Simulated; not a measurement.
# AlPO4 (P3_121): the host for defect calculations, part 2 of 3

Aim: the runs on the perfect crystal AlPO4 (P3_121) that a defect calculation needs first.

Plane-wave PAW DFT, LDA; single point of the host's primitive cell on a dense mesh (the session's first sound run).

So far: The structure; Primitive cell on a dense mesh; Self-consistent run.

## (4) Defect free supercell relaxed from its symmetric sites

This cell, the one that will hold the defects, is built from the relaxed host. Its coarser k-points can move the atoms a little, so it is relaxed from the symmetric sites, as the reference for the test of stability.

This step: plane-wave PAW DFT, LDA; relaxation of the defect-free supercell from its symmetric sites.

Contents of pristine.symmetric/input.yaml:

```yaml
crystal:
  lattice:
    - [14.6565199487, 8.56e-08, 0.0]
    - [-9.89e-08, 16.9238914756, 0.0]
    - [0.0, 0.0, 10.8476366145]
  atoms:
    - { symbol: Al, position: [0.1538190875, 0.0, 0.3333333333] }
    - { symbol: Al, position: [0.3204857542, 0.25, 0.3333333333] }
    - { symbol: Al, position: [0.0897571229, 0.3653643156, 0.6666666667] }
    - { symbol: Al, position: [0.2564237896, 0.1153643156, 0.6666666667] }
    - { symbol: Al, position: [0.0897571229, 0.1346356844, 0.0] }
    - { symbol: Al, position: [0.2564237896, 0.3846356844, 0.0] }
    - { symbol: P, position: [0.153520982, 0.0, 0.8333333333] }
    - { symbol: P, position: [0.3201876487, 0.25, 0.8333333333] }
    - { symbol: P, position: [0.0899061757, 0.3651407365, 0.1666666667] }
    - { symbol: P, position: [0.2565728423, 0.1151407365, 0.1666666667] }
    - { symbol: P, position: [0.0899061757, 0.1348592635, 0.5] }
    - { symbol: P, position: [0.2565728423, 0.3848592635, 0.5] }
    - { symbol: O, position: [0.0202809073, 0.1027389202, 0.1197085146] }
    - { symbol: O, position: [0.186947574, 0.3527389202, 0.1197085146] }
    - { symbol: O, position: [0.0537872928, 0.2138412204, 0.4530418479] }
    - { symbol: O, position: [0.2204539594, 0.4638412204, 0.4530418479] }
    - { symbol: O, position: [0.0925984666, 0.4334198594, 0.7863751813] }
    - { symbol: O, position: [0.2592651332, 0.1834198594, 0.7863751813] }
    - { symbol: O, position: [0.0202809073, 0.3972610798, 0.5469581521] }
    - { symbol: O, position: [0.186947574, 0.1472610798, 0.5469581521] }
    - { symbol: O, position: [0.0537872928, 0.2861587796, 0.2136248187] }
    - { symbol: O, position: [0.2204539594, 0.0361587796, 0.2136248187] }
    - { symbol: O, position: [0.0925984666, 0.0665801406, 0.8802914854] }
    - { symbol: O, position: [0.2592651332, 0.3165801406, 0.8802914854] }
    - { symbol: O, position: [0.0881551833, 0.07526328, 0.3942738334] }
    - { symbol: O, position: [0.25482185, 0.32526328, 0.3942738334] }
    - { symbol: O, position: [0.047325795, 0.2784847475, 0.7276071667] }
    - { symbol: O, position: [0.2139924617, 0.0284847475, 0.7276071667] }
    - { symbol: O, position: [0.0311856883, 0.3962519725, 0.0609405] }
    - { symbol: O, position: [0.197852355, 0.1462519725, 0.0609405] }
[... 180 atom lines left out ...]
    - { symbol: O, position: [0.75482185, 0.92473672, 0.2723928333] }
    - { symbol: O, position: [0.9214885167, 0.67473672, 0.2723928333] }
    - { symbol: O, position: [0.7139924617, 0.7215152525, 0.9390595] }
    - { symbol: O, position: [0.8806591284, 0.9715152525, 0.9390595] }
    - { symbol: O, position: [0.697852355, 0.6037480275, 0.6057261666] }
    - { symbol: O, position: [0.8645190217, 0.8537480275, 0.6057261666] }
basis:
  ecutwfc: 420
  xc_grid: 2
hamiltonian:
  xc: lda
kpoints:
  mp_grid: { grid: [1, 1, 1] }
scf:
  occupations: { method: fermi_dirac, width: 0.01 }
  max_iter: 80
output:
  forces: true
relax:
  f_tol: 0.01
  max_steps: 60
  escape_saddle: false
checkpoint:
  write: "../pristine.symmetric.run"
  compress: false
  write_wavefunctions: false
  write_every: 100000
```

The run is started by

```
$ dft run input.yaml --threads 4 --pin off --max-ram 15073MiB --backend cpu --events-out ev --progress --plain --runs-dir out
```

Numbers of over 12 decimals in the logs are rounded to 6 here.

What it wrote:

```text
[... repeated set-up lines and file paths are left out, and long positions are rounded to six places ...]
[...]
Crystal: 216 atoms, lattice volume = 2690.706 Å³
Basis set: ecut = 420 eV, 52641 PW (Γ), exchange–correlation on 200×240×150 points (8 copies of the dense FFT grid, shifted against one another)
Bands: 792, of which v1, the nominal top of the filled ones, is band 576 counted from 1 (575 counted from 0)
Symmetry: 24 space group operations
[...]
k-points: 1
[...]
SCF iter   1: F=—  HF=-124775.966312 eV  |F-HF|=—  |Δ(HF+E_count)|=         —  Δρ=1.33e-2  dr2=4.33e0  ethr=1.77e-3  ⟨swp⟩=6.0  Hψ=3828  notcnv=0  defer=188
[...]
SCF iter   7: F=-124774.640454 eV  HF=-124774.640454 eV  |F-HF|=1.98e-7  |Δ(HF+E_count)|=   1.06e-5  Δρ=9.24e-6  dr2=2.19e-6  ethr=2.17e-10  ⟨swp⟩=3.0  Hψ=2867  notcnv=0
SCF 1 converged in 7 iterations: F = -124774.640454 eV  dr2 = 2.19e-6
[...]
relax step   1: F+E_penalty+E_count = -124774.64045357 eV  Δ(F+E_penalty+E_count) = +0.000e0 eV  max|allowed force component| = 5.752e-4 eV/Å  Δτ_max = 0.0000 Å  (7 SCF iters, dr2 threshold 2.50e-6 eV, accepted)
[...]
iter 1 solved again at ethr=1.88e-10 eV; its pass at ethr=3.10e-3 eV (dr2=2.17e-6 eV) is discarded
[...]
SCF iter   4: F=-124774.640454 eV  HF=-124774.640454 eV  |F-HF|=2.04e-10  |Δ(HF+E_count)|=   1.12e-7  Δρ=2.64e-7  dr2=1.92e-9  ethr=8.68e-12  ⟨swp⟩=4.0  Hψ=1957  notcnv=0
SCF 2 converged in 4 iterations: F = -124774.640454 eV  dr2 = 1.92e-9
relax step   2: F+E_penalty+E_count = -124774.64045426 eV  Δ(F+E_penalty+E_count) = -6.936e-7 eV  max|allowed force component| = 5.743e-4 eV/Å  Δτ_max = 0.0000 Å  (4 SCF iters, accepted)
SCF converged after 4 iterations
Free energy (F): -124774.640454 eV
[...]
Internal energy: -124774.640454 eV  (E = F + TS)
E sigma→0 (E₀):  -124774.640454 eV
Fermi energy:    5.133361 eV
[...]
--- Forces (eV/Å), atoms counted from 1 ---
  atom   1  Al    -0.00015352    -0.00000000     0.00000000
  atom   2  Al    -0.00015352    -0.00000000     0.00000000
  atom   3  Al     0.00028119    -0.00017080    -0.00000618
  atom   4  Al     0.00028119    -0.00017080    -0.00000618
  atom   5  Al     0.00028119     0.00017080     0.00000618
  atom   6  Al     0.00028119     0.00017080     0.00000618
  atom   7  P     -0.00016430    -0.00000000     0.00000000
  atom   8  P     -0.00016430    -0.00000000    -0.00000000
  atom   9  P      0.00033957    -0.00021064    -0.00022674
  atom  10  P      0.00033957    -0.00021064    -0.00022674
  atom  11  P      0.00033957     0.00021064     0.00022674
  atom  12  P      0.00033957     0.00021064     0.00022674
  atom  13  O     -0.00057431     0.00022661     0.00033285
  atom  14  O     -0.00057431     0.00022661     0.00033285
  atom  15  O     -0.00010589    -0.00021252     0.00007476
  atom  16  O     -0.00010589    -0.00021252     0.00007476
  atom  17  O      0.00041101    -0.00017249     0.00016874
  atom  18  O      0.00041101    -0.00017249     0.00016874
  atom  19  O     -0.00057431    -0.00022661    -0.00033285
  atom  20  O     -0.00057431    -0.00022661    -0.00033285
  atom  21  O     -0.00010589     0.00021252    -0.00007476
  atom  22  O     -0.00010589     0.00021252    -0.00007476
  atom  23  O      0.00041101     0.00017249    -0.00016874
  atom  24  O      0.00041101     0.00017249    -0.00016874
  atom  25  O      0.00049742    -0.00020227     0.00000217
  atom  26  O      0.00049742    -0.00020227     0.00000217
  atom  27  O     -0.00024596     0.00043483     0.00011875
  atom  28  O     -0.00024596     0.00043483     0.00011875
  atom  29  O     -0.00044398    -0.00023877    -0.00001751
  atom  30  O     -0.00044398    -0.00023877    -0.00001751
  atom  31  O      0.00049742     0.00020227    -0.00000217
  atom  32  O      0.00049742     0.00020227    -0.00000217
  atom  33  O     -0.00024596    -0.00043483    -0.00011875
  atom  34  O     -0.00024596    -0.00043483    -0.00011875
  atom  35  O     -0.00044398     0.00023877     0.00001751
  atom  36  O     -0.00044398     0.00023877     0.00001751
  atom  37  Al    -0.00015352    -0.00000000     0.00000000
  atom  38  Al    -0.00015352    -0.00000000     0.00000000
  atom  39  Al     0.00028119    -0.00017080    -0.00000618
  atom  40  Al     0.00028119    -0.00017080    -0.00000618
[...]
atom 205  O      0.00049742    -0.00020227     0.00000217
  atom 206  O      0.00049742    -0.00020227     0.00000217
  atom 207  O     -0.00024596     0.00043483     0.00011875
  atom 208  O     -0.00024596     0.00043483     0.00011875
  atom 209  O     -0.00044398    -0.00023877    -0.00001751
  atom 210  O     -0.00044398    -0.00023877    -0.00001751
  atom 211  O      0.00049742     0.00020227    -0.00000217
  atom 212  O      0.00049742     0.00020227    -0.00000217
  atom 213  O     -0.00024596    -0.00043483    -0.00011875
  atom 214  O     -0.00024596    -0.00043483    -0.00011875
  atom 215  O     -0.00044398     0.00023877     0.00001751
  atom 216  O     -0.00044398     0.00023877     0.00001751
  max |Σ_I F_I| component: 3.45e-6 eV/Å
--- Relaxed structure (2 steps of the walk, 2 accepted, 0 SCFs on fresh bases) ---
  F+E_penalty+E_count = -124774.64045426 eV   max|allowed force component| = 5.743e-4 eV/Å
  atoms:
    - { symbol: Al, position: [0.1538190875, 0, 0.333333] }
    - { symbol: Al, position: [0.320486, 0.25, 0.333333] }
    - { symbol: Al, position: [0.089757, 0.3653643156, 0.666667] }
    - { symbol: Al, position: [0.256424, 0.1153643156, 0.666667] }
    - { symbol: Al, position: [0.089757, 0.1346356844, -1.666665012019693e-11] }
    - { symbol: Al, position: [0.256424, 0.384636, -1.666665012019693e-11] }
    - { symbol: P, position: [0.153521, 0.0, 0.833333] }
    - { symbol: P, position: [0.320188, 0.25, 0.833333] }
    - { symbol: P, position: [0.089906, 0.3651407365, 0.166667] }
    - { symbol: P, position: [0.256573, 0.1151407365, 0.166667] }
    - { symbol: P, position: [0.089906, 0.1348592635, 0.500000] }
    - { symbol: P, position: [0.256573, 0.3848592635, 0.500000] }
    - { symbol: O, position: [0.020281, 0.102739, 0.119709] }
    - { symbol: O, position: [0.186948, 0.3527389202, 0.119709] }
    - { symbol: O, position: [0.053787, 0.2138412204, 0.453042] }
    - { symbol: O, position: [0.220454, 0.463841, 0.453042] }
    - { symbol: O, position: [0.092598, 0.4334198594, 0.786375] }
    - { symbol: O, position: [0.259265, 0.183420, 0.786375] }
    - { symbol: O, position: [0.020281, 0.397261, 0.546958] }
    - { symbol: O, position: [0.186948, 0.147261, 0.546958] }
    - { symbol: O, position: [0.053787, 0.2861587796, 0.213625] }
    - { symbol: O, position: [0.220454, 0.0361587796, 0.213625] }
    - { symbol: O, position: [0.092598, 0.0665801406, 0.880291] }
    - { symbol: O, position: [0.259265, 0.3165801406, 0.880291] }
    - { symbol: O, position: [0.088155, 0.07526328, 0.394274] }
    - { symbol: O, position: [0.25482185, 0.32526328, 0.394274] }
    - { symbol: O, position: [0.047326, 0.278485, 0.727607] }
    - { symbol: O, position: [0.213992, 0.028485, 0.727607] }
    - { symbol: O, position: [0.031186, 0.396252, 0.060941] }
    - { symbol: O, position: [0.197852, 0.1462519725, 0.060941] }
    - { symbol: O, position: [0.088155, 0.424737, 0.272393] }
    - { symbol: O, position: [0.254822, 0.17473672, 0.272393] }
    - { symbol: O, position: [0.047326, 0.2215152525, 0.939059] }
    - { symbol: O, position: [0.213992, 0.471515, 0.939059] }
    - { symbol: O, position: [0.031186, 0.1037480275, 0.605726] }
    - { symbol: O, position: [0.197852, 0.3537480275, 0.605726] }
    - { symbol: Al, position: [0.1538190875, 0.500000, 0.333333] }
    - { symbol: Al, position: [0.320486, 0.75, 0.333333] }
    - { symbol: Al, position: [0.089757, 0.865364, 0.666667] }
    - { symbol: Al, position: [0.256424, 0.615364, 0.666667] }
    - { symbol: Al, position: [0.089757, 0.634636, -1.666665012019693e-11] }
    - { symbol: Al, position: [0.256424, 0.8846356844, -1.666665012019693e-11] }
    - { symbol: P, position: [0.153521, 0.5, 0.833333] }
    - { symbol: P, position: [0.3201876487, 0.750000, 0.833333] }
    - { symbol: P, position: [0.089906, 0.865141, 0.166667] }
    - { symbol: P, position: [0.256573, 0.6151407365, 0.166667] }
    - { symbol: P, position: [0.089906, 0.6348592635, 0.500000] }
    - { symbol: P, position: [0.256573, 0.884859, 0.500000] }
    - { symbol: O, position: [0.020281, 0.6027389202, 0.119709] }
    - { symbol: O, position: [0.186948, 0.8527389202, 0.119709] }
    - { symbol: O, position: [0.053787, 0.7138412204, 0.453042] }
    - { symbol: O, position: [0.220454, 0.963841, 0.453042] }
    - { symbol: O, position: [0.092598, 0.933420, 0.786375] }
    - { symbol: O, position: [0.259265, 0.6834198594, 0.786375] }
    - { symbol: O, position: [0.020281, 0.897261, 0.546958] }
    - { symbol: O, position: [0.186948, 0.647261, 0.546958] }
    - { symbol: O, position: [0.053787, 0.7861587796, 0.213625] }
    - { symbol: O, position: [0.220454, 0.5361587796, 0.213625] }
    - { symbol: O, position: [0.092598, 0.5665801406, 0.880291] }
    - { symbol: O, position: [0.259265, 0.8165801406, 0.880291] }
    - { symbol: O, position: [0.088155, 0.57526328, 0.394274] }
    - { symbol: O, position: [0.254822, 0.82526328, 0.394274] }
    - { symbol: O, position: [0.047326, 0.778485, 0.727607] }
    - { symbol: O, position: [0.213992, 0.528485, 0.727607] }
[...]
- { symbol: Al, position: [0.487152, 0.0, 0.333333] }
    - { symbol: Al, position: [0.653819, 0.250000, 0.333333] }
    - { symbol: Al, position: [0.423090, 0.365364, 0.666667] }
    - { symbol: Al, position: [0.589757, 0.115364, 0.666667] }
    - { symbol: Al, position: [0.423090, 0.1346356844, -1.666665012019693e-11] }
    - { symbol: Al, position: [0.589757, 0.3846356844, -1.666665012019693e-11] }
    - { symbol: P, position: [0.486854, 0.0, 0.833333] }
    - { symbol: P, position: [0.653521, 0.250000, 0.833333] }
    - { symbol: P, position: [0.423240, 0.365141, 0.166667] }
    - { symbol: P, position: [0.589906, 0.115141, 0.166667] }
    - { symbol: P, position: [0.423240, 0.1348592635, 0.500000] }
    - { symbol: P, position: [0.589906, 0.3848592635, 0.500000] }
[...]
- { symbol: Al, position: [0.487152, 0.500000, 0.333333] }
    - { symbol: Al, position: [0.653819, 0.750000, 0.333333] }
    - { symbol: Al, position: [0.423090, 0.8653643156, 0.666667] }
    - { symbol: Al, position: [0.589757, 0.6153643156, 0.666667] }
    - { symbol: Al, position: [0.423090, 0.634636, -1.666665012019693e-11] }
    - { symbol: Al, position: [0.589757, 0.884636, -1.666665012019693e-11] }
    - { symbol: P, position: [0.486854, 0.500000, 0.833333] }
    - { symbol: P, position: [0.653521, 0.750000, 0.833333] }
    - { symbol: P, position: [0.423240, 0.8651407365, 0.166667] }
    - { symbol: P, position: [0.589906, 0.6151407365, 0.166667] }
    - { symbol: P, position: [0.423240, 0.634859, 0.500000] }
    - { symbol: P, position: [0.589906, 0.884859, 0.500000] }
[...]
- { symbol: Al, position: [0.820486, 0, 0.333333] }
    - { symbol: Al, position: [0.987152, 0.25, 0.333333] }
    - { symbol: Al, position: [0.756424, 0.3653643156, 0.666667] }
    - { symbol: Al, position: [0.923090, 0.115364, 0.666667] }
    - { symbol: Al, position: [0.7564237896, 0.134636, -1.666665012019693e-11] }
    - { symbol: Al, position: [0.923090, 0.384636, -1.666665012019693e-11] }
    - { symbol: P, position: [0.820188, 0, 0.833333] }
    - { symbol: P, position: [0.986854, 0.25, 0.833333] }
    - { symbol: P, position: [0.756573, 0.3651407365, 0.166667] }
    - { symbol: P, position: [0.923240, 0.1151407365, 0.166667] }
    - { symbol: P, position: [0.756573, 0.1348592635, 0.500000] }
    - { symbol: P, position: [0.923240, 0.3848592635, 0.500000] }
[...]
- { symbol: Al, position: [0.820486, 0.5, 0.333333] }
    - { symbol: Al, position: [0.987152, 0.75, 0.333333] }
    - { symbol: Al, position: [0.756424, 0.865364, 0.666667] }
    - { symbol: Al, position: [0.923090, 0.615364, 0.666667] }
    - { symbol: Al, position: [0.7564237896, 0.6346356844, -1.666665012019693e-11] }
    - { symbol: Al, position: [0.923090, 0.8846356844, -1.666665012019693e-11] }
    - { symbol: P, position: [0.820188, 0.5, 0.833333] }
    - { symbol: P, position: [0.986854, 0.75, 0.833333] }
    - { symbol: P, position: [0.756573, 0.8651407365, 0.166667] }
    - { symbol: P, position: [0.923240, 0.615141, 0.166667] }
    - { symbol: P, position: [0.756573, 0.634859, 0.500000] }
    - { symbol: P, position: [0.923240, 0.884859, 0.500000] }
[...]
- { symbol: O, position: [0.75482185, 0.575263, 0.394274] }
    - { symbol: O, position: [0.921489, 0.82526328, 0.394274] }
    - { symbol: O, position: [0.713992, 0.7784847475, 0.727607] }
    - { symbol: O, position: [0.880659, 0.5284847475, 0.727607] }
    - { symbol: O, position: [0.697852355, 0.896252, 0.060941] }
    - { symbol: O, position: [0.864519, 0.6462519725, 0.060941] }
    - { symbol: O, position: [0.754822, 0.92473672, 0.272393] }
    - { symbol: O, position: [0.921489, 0.67473672, 0.272393] }
    - { symbol: O, position: [0.713992, 0.7215152525, 0.939059] }
    - { symbol: O, position: [0.880659, 0.971515, 0.939059] }
    - { symbol: O, position: [0.697852, 0.6037480275, 0.605726] }
    - { symbol: O, position: [0.864519, 0.853748, 0.605726] }
```

Elapsed: 76 s, on 4 threads of Arm Neoverse V2, shared host; peak memory 4.4 GiB; 4.9 min of CPU time.

No atom moved by 0.005 Å in the relaxation.

(Continued in part 3 of 3.)

[Logs are printed without paths, hosts, clocks, repeated set-up lines and the standing remarks that a program may print on its own settings, such as how far it seeks lower states.]

[Hosts, paths, dates, database ids (printed as entryN), source tags and the programs' standing remarks are cut or masked in the printed files.]

[Runs of the host that timed out are not shown.]

[For some hosts the program warned that the k-mesh of the response run may be too coarse for force constants and the static dielectric constant; such warnings are not always shown.]
